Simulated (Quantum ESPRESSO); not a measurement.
# Bands by layer and vacuum level of bilayer T-TiS2, part 4 of 7

Aim: the bands that angle-resolved photoemission would see on bilayer T-TiS2, and the vacuum level.

Quantum ESPRESSO 7.5; DFT, PBEsol, plane waves, ultrasoft GBRV pseudopotentials, scalar-relativistic.

So far. Step 2 (The crystal that the slab is cut from: self-consistent …): The run ends at a pressure of -3.58 GPa, with forces up to 0.29 eV/Å. Step 4 (Projected DOS and spectra): The DOS rests on a finite mesh, so a small value at the Fermi level is uncertain. At the Fermi level the DOS is 0.52 states/eV a cell, and on the broadened curves Ti 3d holds 47 % of the total there.

### 5. Relaxation

System of this step: TiS2. The cell holds 6 atoms: 4 S and 2 Ti. Its edges and angles: a = 3.412 Å, b = 3.412 Å, c = 23.543 Å, α = 90.0°, β = 90.0°, γ = 120.0°. It derives from TiS2. How the cell was made: sheets cut from a layered crystal; 2 sheets. Regions: L1, 1 atom (1 S); L2, 1 atom (1 Ti); L3, 1 atom (1 S); rest, 3 atoms (2 S and 1 Ti). Vacuum lies along c.

Levels and vacuum steps follow bond lengths, so the atoms are relaxed first. A dispersion term is on, which sets the spacing of the sheets.

relax.in

```
&control
  calculation = 'relax'
  prefix = 'pes'
  outdir = './tmp'
  pseudo_dir = './pp'
  tprnfor = .true.
  nstep = 45
  forc_conv_thr = 0.00117
/
&system
  ibrav = 0
  nat = 6
  ntyp = 2
  ecutwfc = 40.0
  ecutrho = 200.0
  occupations = 'smearing'
  nbnd = 32
  smearing = 'fd'
  degauss = 0.00147
  vdw_corr = 'dft-d3'
  dftd3_version = 4
/
&electrons
  conv_thr = 3.6e-08
  mixing_beta = 0.3
  electron_maxstep = 120
  mixing_mode = 'local-TF'
/
&ions
/
ATOMIC_SPECIES
S 32.0600 s_pbesol_v1.4.uspp.F.UPF
Ti 47.8670 ti_pbesol_v1.4.uspp.F.UPF
CELL_PARAMETERS angstrom
 3.412000000 0.000000000 0.000000000
 -1.706000000 2.954878678 0.000000000
 0.000000000 0.000000000 23.542500000
ATOMIC_POSITIONS crystal
S 0.333333333 0.666666667 0.681427206
Ti 0.000000000 0.000000000 0.620951471
S 0.666666667 0.333333333 0.560475735
S 0.333333333 0.666666667 0.439524265
Ti 0.000000000 0.000000000 0.379048529
S 0.666666667 0.333333333 0.318572794
K_POINTS automatic
6 6 1 0 0 0
```

Launch:

```
> OMP_NUM_THREADS=1 mpirun -n 4 pw.x -nk 4 -in relax.in > relax.out
```

The log of the run:

```text
[banner, memory and clock lines left out]
Program PWSCF v.7.5 starts

          URL

     Message from routine setup:
     using ibrav=0 with symmetry is DISCOURAGED, use correct ibrav instead

     G-vector sticks info

     bravais-lattice index     =            0
     lattice parameter (alat)  =       6.4477  a.u.
     unit-cell volume          =    1601.7615 (a.u.)^3
     number of atoms/cell      =            6
     number of atomic types    =            2
     number of electrons       =        48.00
     number of Kohn-Sham states=           32
     kinetic-energy cutoff     =      40.0000  Ry
     charge density cutoff     =     200.0000  Ry
     scf convergence threshold =      3.6E-08
     mixing beta               =       0.3000
     number of iterations used =            8  local-TF  mixing
     energy convergence thresh.=      1.0E-04
     force convergence thresh. =      1.2E-03
     Exchange-correlation= SLA  PW   PSX  PSC
                           (   1   4  10   8   0   0   0)
     nstep                     =           45

     celldm(1)=   6.447746  celldm(2)=   0.000000  celldm(3)=   0.000000
     celldm(4)=   0.000000  celldm(5)=   0.000000  celldm(6)=   0.000000

     crystal axes: (cart. coord. in units of alat)
               a(1) = (   1.000000   0.000000   0.000000 )
               a(2) = (  -0.500000   0.866025   0.000000 )
               a(3) = (   0.000000   0.000000   6.899912 )

     reciprocal axes: (cart. coord. in units 2 pi/alat)
               b(1) = (  1.000000  0.577350 -0.000000 )
               b(2) = (  0.000000  1.154701  0.000000 )
               b(3) = (  0.000000 -0.000000  0.144929 )

     PseudoPot. # 1 for S  read from file:
     ./pp/s_pbesol_v1.4.uspp.F.UPF
     Pseudo is Ultrasoft + core correction, Zval =  6.0
     Generated by new atomic code, or converted to UPF format
     Using radial grid of  907 points,  6 beta functions with:
                l(1) =   0
                l(2) =   0
                l(3) =   1
                l(4) =   1
                l(5) =   2
                l(6) =   2
     Q(r) pseudized with  8 coefficients,  rinner =    1.300   1.300   1.300
                                                       1.300   1.300

     PseudoPot. # 2 for Ti read from file:
     ./pp/ti_pbesol_v1.4.uspp.F.UPF
     Pseudo is Ultrasoft + core correction, Zval = 12.0
     Generated by new atomic code, or converted to UPF format
     Using radial grid of  851 points,  6 beta functions with:
                l(1) =   0
                l(2) =   0
                l(3) =   1
                l(4) =   1
                l(5) =   2
                l(6) =   2
     Q(r) pseudized with  6 coefficients,  rinner =    1.000   1.000   1.000
                                                       1.000   1.000

     atomic species   valence    mass     pseudopotential
     S                 6.00    32.06000     S ( 1.00)
     Ti               12.00    47.86700     Ti( 1.00)

     12 Sym. Ops., with inversion, found

   Cartesian axes

     site n.     atom                  positions (alat units)
         1        S      tau(   1) = (  -0.0000000   0.5773503   4.7017878  )
         2        Ti     tau(   2) = (   0.0000000   0.0000000   4.2845106  )
         3        S      tau(   3) = (   0.5000000   0.2886751   3.8672333  )
         4        S      tau(   4) = (  -0.0000000   0.5773503   3.0326788  )
         5        Ti     tau(   5) = (   0.0000000   0.0000000   2.6154015  )
         6        S      tau(   6) = (   0.5000000   0.2886751   2.1981243  )

     DFT-D3 Dispersion Correction (3-body terms):
       Reference C6 values for interpolation:

         atom   Coordination number   C6
         S          0.000           268.01
         S          0.995           261.99
         S          1.990           251.62
         Ti         0.000          2723.84
         Ti         1.830           604.00
         Ti         3.868           643.18

       Values used:

         atom   Coordination number  R0_AB[au]  C6      C8
         S          3.289            3.128    251.62  12327.25
         Ti         7.877            3.557    643.18  76289.64
         S          3.397            3.128    251.62  12327.25
         S          3.397            3.128    251.62  12327.25
         Ti         7.877            3.557    643.18  76289.64
         S          3.289            3.128    251.62  12327.25

         Molecular C6 ( Ry / a.u.^6 ) =     12928.38

     number of k points=     7  Fermi-Dirac smearing, width (Ry)=  0.0015
                       cart. coord. in units 2pi/alat
        k(    1) = (   0.0000000   0.0000000   0.0000000), wk =   0.0555556
        k(    2) = (   0.0000000   0.1924501   0.0000000), wk =   0.3333333
        k(    3) = (   0.0000000   0.3849002   0.0000000), wk =   0.3333333
        k(    4) = (   0.0000000  -0.5773503   0.0000000), wk =   0.1666667
        k(    5) = (   0.1666667   0.2886751   0.0000000), wk =   0.3333333
        k(    6) = (   0.1666667   0.4811252   0.0000000), wk =   0.6666667
        k(    7) = (   0.3333333   0.5773503   0.0000000), wk =   0.1111111

     Dense  grid:    76683 G-vectors     FFT dimensions: (  30,  30, 216)

     Smooth grid:    54665 G-vectors     FFT dimensions: (  25,  25, 180)

     Check: negative core charge=   -0.000002

     Initial potential from superposition of free atoms

     starting charge      45.9998, renormalised to      48.0000

     negative rho (up, down):  5.848E-03 0.000E+00
     Starting wfcs are   36 randomized atomic wfcs

     per-process dynamical memory:    66.0 Mb

     Self-consistent Calculation

     iteration #  1     ecut=    40.00 Ry     beta= 0.30
     Davidson diagonalization with overlap
     ethr =  1.00E-02,  avg # of iterations =  2.3

     Threshold (ethr) on eigenvalues was too large:
     Diagonalizing with lowered threshold

     Davidson diagonalization with overlap
     ethr =  6.82E-04,  avg # of iterations =  2.0

     negative rho (up, down):  4.591E-03 0.000E+00

     total energy              =    -335.11344343 Ry
     estimated scf accuracy    <       0.41524805 Ry

     iteration #  2     ecut=    40.00 Ry     beta= 0.30
     Davidson diagonalization with overlap
     ethr =  8.65E-04,  avg # of iterations =  1.0

     negative rho (up, down):  3.058E-03 0.000E+00

     total energy              =    -335.00285756 Ry
     estimated scf accuracy    <       0.29177016 Ry

     iteration #  3     ecut=    40.00 Ry     beta= 0.30
     Davidson diagonalization with overlap
     ethr =  6.08E-04,  avg # of iterations =  2.0

[...]
k = 0.1667 0.4811 0.0000 (  6811 PWs)   bands (ev):

[...]
k = 0.3333 0.5774 0.0000 (  6828 PWs)   bands (ev):

[...]
the Fermi energy is     0.7461 ev

!    total energy              =    -335.03213241 Ry
[...]
smearing contrib. (-TS)   =      -0.00029140 Ry
     internal energy E=F+TS    =    -335.03184102 Ry

     The total energy is F=E-TS. E is the sum of the following terms:
     one-electron contribution =   -1997.84045410 Ry
     hartree contribution      =    1002.44680030 Ry
     xc contribution           =     -69.13426446 Ry
     ewald contribution        =     729.60924779 Ry
     DFT-D3 Dispersion         =      -0.11317055 Ry

     convergence has been achieved in  15 iterations

[...]
Forces acting on atoms (cartesian axes, Ry/au):

[...]
atom    5 type  2   force =     0.00000000    0.00000000    0.00308390
     atom    6 type  1   force =    -0.00000000   -0.00000000   -0.00222573

     Total force =     0.009685     Total SCF correction =     0.000050
     Energy error            =      2.9E-04 Ry
     Gradient error          =      5.7E-03 Ry/Bohr

     number of scf cycles    =  10
     number of bfgs steps    =   9

     energy             old  =    -335.0318398072 Ry
     energy             new  =    -335.0321324147 Ry

     CASE: energy            _new < energy            _old

     new trust radius        =       0.0430624774 bohr
     new conv_thr            =       0.0000000011 Ry

ATOMIC_POSITIONS (crystal)
[...]
Ti              -0.0000000000        0.0000000000        0.3817503577
S                0.6666666670        0.3333333330        0.3228420318

     XML data file
     NEW-OLD atomic charge density approx. for the potential

     Check: negative core charge=   -0.000002

[...]
per-process dynamical memory:    74.8 Mb

     Self-consistent Calculation

[...]
total energy              =    -335.03256376 Ry
[...]
iteration #  9     ecut=    40.00 Ry     beta= 0.30
     Davidson diagonalization with overlap
     ethr =  2.12E-08,  avg # of iterations =  2.3

[...]
total energy              =    -335.03256497 Ry
     estimated scf accuracy    <       0.00000067 Ry

     iteration # 10     ecut=    40.00 Ry     beta= 0.30
     Davidson diagonalization with overlap
     ethr =  1.39E-09,  avg # of iterations =  3.7

[...]
total energy              =    -335.03256492 Ry
     estimated scf accuracy    <       0.00000071 Ry

     iteration # 11     ecut=    40.00 Ry     beta= 0.30
     Davidson diagonalization with overlap
     ethr =  1.39E-09,  avg # of iterations =  2.1

     negative rho (up, down):  5.363E-03 0.000E+00

     total energy              =    -335.03256494 Ry
     estimated scf accuracy    <       0.00000011 Ry

     iteration # 12     ecut=    40.00 Ry     beta= 0.30
     Davidson diagonalization with overlap
     ethr =  2.22E-10,  avg # of iterations =  3.0

     negative rho (up, down):  5.374E-03 0.000E+00

     total energy              =    -335.03256496 Ry
     estimated scf accuracy    <       0.00000018 Ry

     iteration # 13     ecut=    40.00 Ry     beta= 0.30
     Davidson diagonalization with overlap
     ethr =  2.22E-10,  avg # of iterations =  2.0

     negative rho (up, down):  5.379E-03 0.000E+00

     total energy              =    -335.03256498 Ry
     estimated scf accuracy    <       0.00000001 Ry

     iteration # 14     ecut=    40.00 Ry     beta= 0.30
     Davidson diagonalization with overlap
     ethr =  2.35E-11,  avg # of iterations =  4.6

     negative rho (up, down):  5.385E-03 0.000E+00

     total energy              =    -335.03256498 Ry
     estimated scf accuracy    <       0.00000004 Ry

     iteration # 15     ecut=    40.00 Ry     beta= 0.30
     Davidson diagonalization with overlap
     ethr =  2.35E-11,  avg # of iterations =  2.9

     negative rho (up, down):  5.386E-03 0.000E+00

     total energy              =    -335.03256498 Ry
     estimated scf accuracy    <          1.1E-09 Ry

     iteration # 16     ecut=    40.00 Ry     beta= 0.30
     Davidson diagonalization with overlap
     ethr =  2.20E-12,  avg # of iterations =  4.6

     negative rho (up, down):  5.387E-03 0.000E+00

     End of self-consistent calculation

          k = 0.0000 0.0000 0.0000 (  6941 PWs)   bands (ev):

[...]
k = 0.0000 0.1925 0.0000 (  6885 PWs)   bands (ev):

[...]
k = 0.0000 0.3849 0.0000 (  6845 PWs)   bands (ev):

[...]
k = 0.0000-0.5774 0.0000 (  6806 PWs)   bands (ev):

[...]
k = 0.1667 0.2887 0.0000 (  6863 PWs)   bands (ev):

[...]
k = 0.1667 0.4811 0.0000 (  6811 PWs)   bands (ev):

   -56.6544 -56.6544 -33.0768 -33.0768 -33.0077 -33.0077 -32.9903 -32.9903
   -11.4834 -11.3465 -11.2153 -11.1511  -4.1916  -4.1160  -3.6396  -3.3331
    -2.4062  -2.2608  -2.2091  -2.0303  -1.7788  -1.6102  -1.2305  -0.9359
     1.4219   1.5749   2.1953   2.2959   2.4235   2.4959   3.7646   3.8849

          k = 0.3333 0.5774 0.0000 (  6828 PWs)   bands (ev):

   -56.6529 -56.6529 -33.0526 -33.0526 -33.0525 -33.0525 -32.9872 -32.9871
   -11.1948 -11.1948 -11.1083 -11.1083  -3.7220  -3.7220  -3.5654  -3.4856
    -3.4856  -3.2856  -2.1136  -1.8024  -1.8024  -1.7363  -1.5364  -1.5364
     1.7651   1.7813   2.2733   2.2733   2.4468   2.4468   3.8905   3.8905

     the Fermi energy is     0.7485 ev

!    total energy              =    -335.03256498 Ry
     estimated scf accuracy    <          6.3E-10 Ry
     smearing contrib. (-TS)   =      -0.00028695 Ry
     internal energy E=F+TS    =    -335.03227803 Ry

     The total energy is F=E-TS. E is the sum of the following terms:
     one-electron contribution =   -2014.81263571 Ry
     hartree contribution      =    1010.93578532 Ry
     xc contribution           =     -69.14152887 Ry
     ewald contribution        =     738.09977734 Ry
     DFT-D3 Dispersion         =      -0.11367612 Ry

     convergence has been achieved in  16 iterations

     negative rho (up, down):  5.387E-03 0.000E+00

     Forces acting on atoms (cartesian axes, Ry/au):

     atom    1 type  1   force =     0.00000000    0.00000000    0.00325435
     atom    2 type  2   force =    -0.00000000   -0.00000000   -0.00344478
     atom    3 type  1   force =     0.00000000    0.00000000   -0.00588265
     atom    4 type  1   force =    -0.00000000   -0.00000000    0.00588265
     atom    5 type  2   force =     0.00000000    0.00000000    0.00344478
     atom    6 type  1   force =    -0.00000000   -0.00000000   -0.00325435

     Total force =     0.010683     Total SCF correction =     0.000120
     Energy error            =      4.3E-04 Ry
     Gradient error          =      5.9E-03 Ry/Bohr

     number of scf cycles    =  11
     number of bfgs steps    =  10

     energy             old  =    -335.0321324147 Ry
     energy             new  =    -335.0325649774 Ry

     CASE: energy            _new < energy            _old

     new trust radius        =       0.0645937161 bohr
     new conv_thr            =       0.0000000016 Ry

ATOMIC_POSITIONS (crystal)
S                0.3333333330        0.6666666670        0.6757060611
Ti              -0.0000000000       -0.0000000000        0.6169280979
S                0.6666666670        0.3333333330        0.5580412842
S                0.3333333330        0.6666666670        0.4419587158
Ti              -0.0000000000        0.0000000000        0.3830719021
S                0.6666666670        0.3333333330        0.3242939389

     XML data file
     NEW-OLD atomic charge density approx. for the potential

     Check: negative core charge=   -0.000002

     negative rho (up, down):  5.557E-03 0.000E+00

     per-process dynamical memory:    74.8 Mb

     Self-consistent Calculation
```

Run time: 4.2 min. Hardware: 4 MPI ranks of Intel Xeon Platinum 8488C (Sapphire Rapids), shared host.

Step by step:

| step | energy less that of the first step (eV) | largest force (eV/Å) |
| --- | --- | --- |
| 1 | 0.0000 | 0.3286 |
| 2 | -0.0066 | 0.2702 |
| 3 | -0.0117 | 0.2072 |
| 4 | -0.0163 | 0.1185 |
| 5 | -0.0181 | 0.0984 |
| 6 | -0.0188 | 0.1134 |
| 7 | -0.0198 | 0.1228 |
| 8 | -0.0214 | 0.1313 |
| 9 | -0.0240 | 0.1392 |
| 10 | -0.0279 | 0.1464 |
| 11 | -0.0338 | 0.1512 |
| 12 | -0.0418 | 0.1485 |
| 13 | -0.0505 | 0.1393 |
| 14 | -0.0536 | 0.1269 |
| 15 | -0.0545 | 0.0959 |
| 16 | -0.0554 | 0.0321 |
| 17 | -0.0556 | 0.0026 |

The atoms that moved most (Å):

| atom | dx | dy | dz | length |
| --- | --- | --- | --- | --- |
| S6 | 0.000 | 0.000 | 0.208 | 0.208 |
| S1 | 0.000 | 0.000 | -0.208 | 0.208 |
| Ti2 | 0.000 | 0.000 | -0.179 | 0.179 |
| Ti5 | 0.000 | 0.000 | 0.179 | 0.179 |
| S3 | 0.000 | 0.000 | -0.146 | 0.146 |
| S4 | 0.000 | 0.000 | 0.146 | 0.146 |

The relaxed structure:

```cif
data_structure
_symmetry_space_group_name_H-M 'P 1'
_symmetry_Int_Tables_number 1
_cell_length_a 3.4120
_cell_length_b 3.4120
_cell_length_c 23.5425
_cell_angle_alpha 90.000
_cell_angle_beta 90.000
_cell_angle_gamma 120.000
_cell_volume 237.36
loop_
_atom_site_label
_atom_site_type_symbol
_atom_site_fract_x
_atom_site_fract_y
_atom_site_fract_z
_atom_site_occupancy
S1 S 0.33333 0.66667 0.67257 1
Ti2 Ti 0.00000 0.00000 0.61334 1
S3 S 0.66667 0.33333 0.55427 1
S4 S 0.33333 0.66667 0.44573 1
Ti5 Ti 0.00000 0.00000 0.38666 1
S6 S 0.66667 0.33333 0.32743 1
```

Numbers from this step:

| Property | Result |
| --- | --- |
| free energy | -4558.3720 eV |
| Fermi energy | 0.7472 eV |

The relaxation ends 9.3 meV an atom lower, with a largest force of 0.0026 eV/Å.

(Continued in part 5 of 7.)

[Logs are printed without paths, hosts, clocks, repeated set-up lines and the standing remarks that a program may print on its own settings, such as how far it seeks lower states.]

[Hosts, paths, dates, database ids (printed as entryN), source tags and the programs' standing remarks are cut or masked in the printed files.]

[Maps of the electrostatic potential energy from the unnamed code leave out the sawtooth potential of an applied field or a dipole correction, so their vacuum need not be flat; work functions include it.]
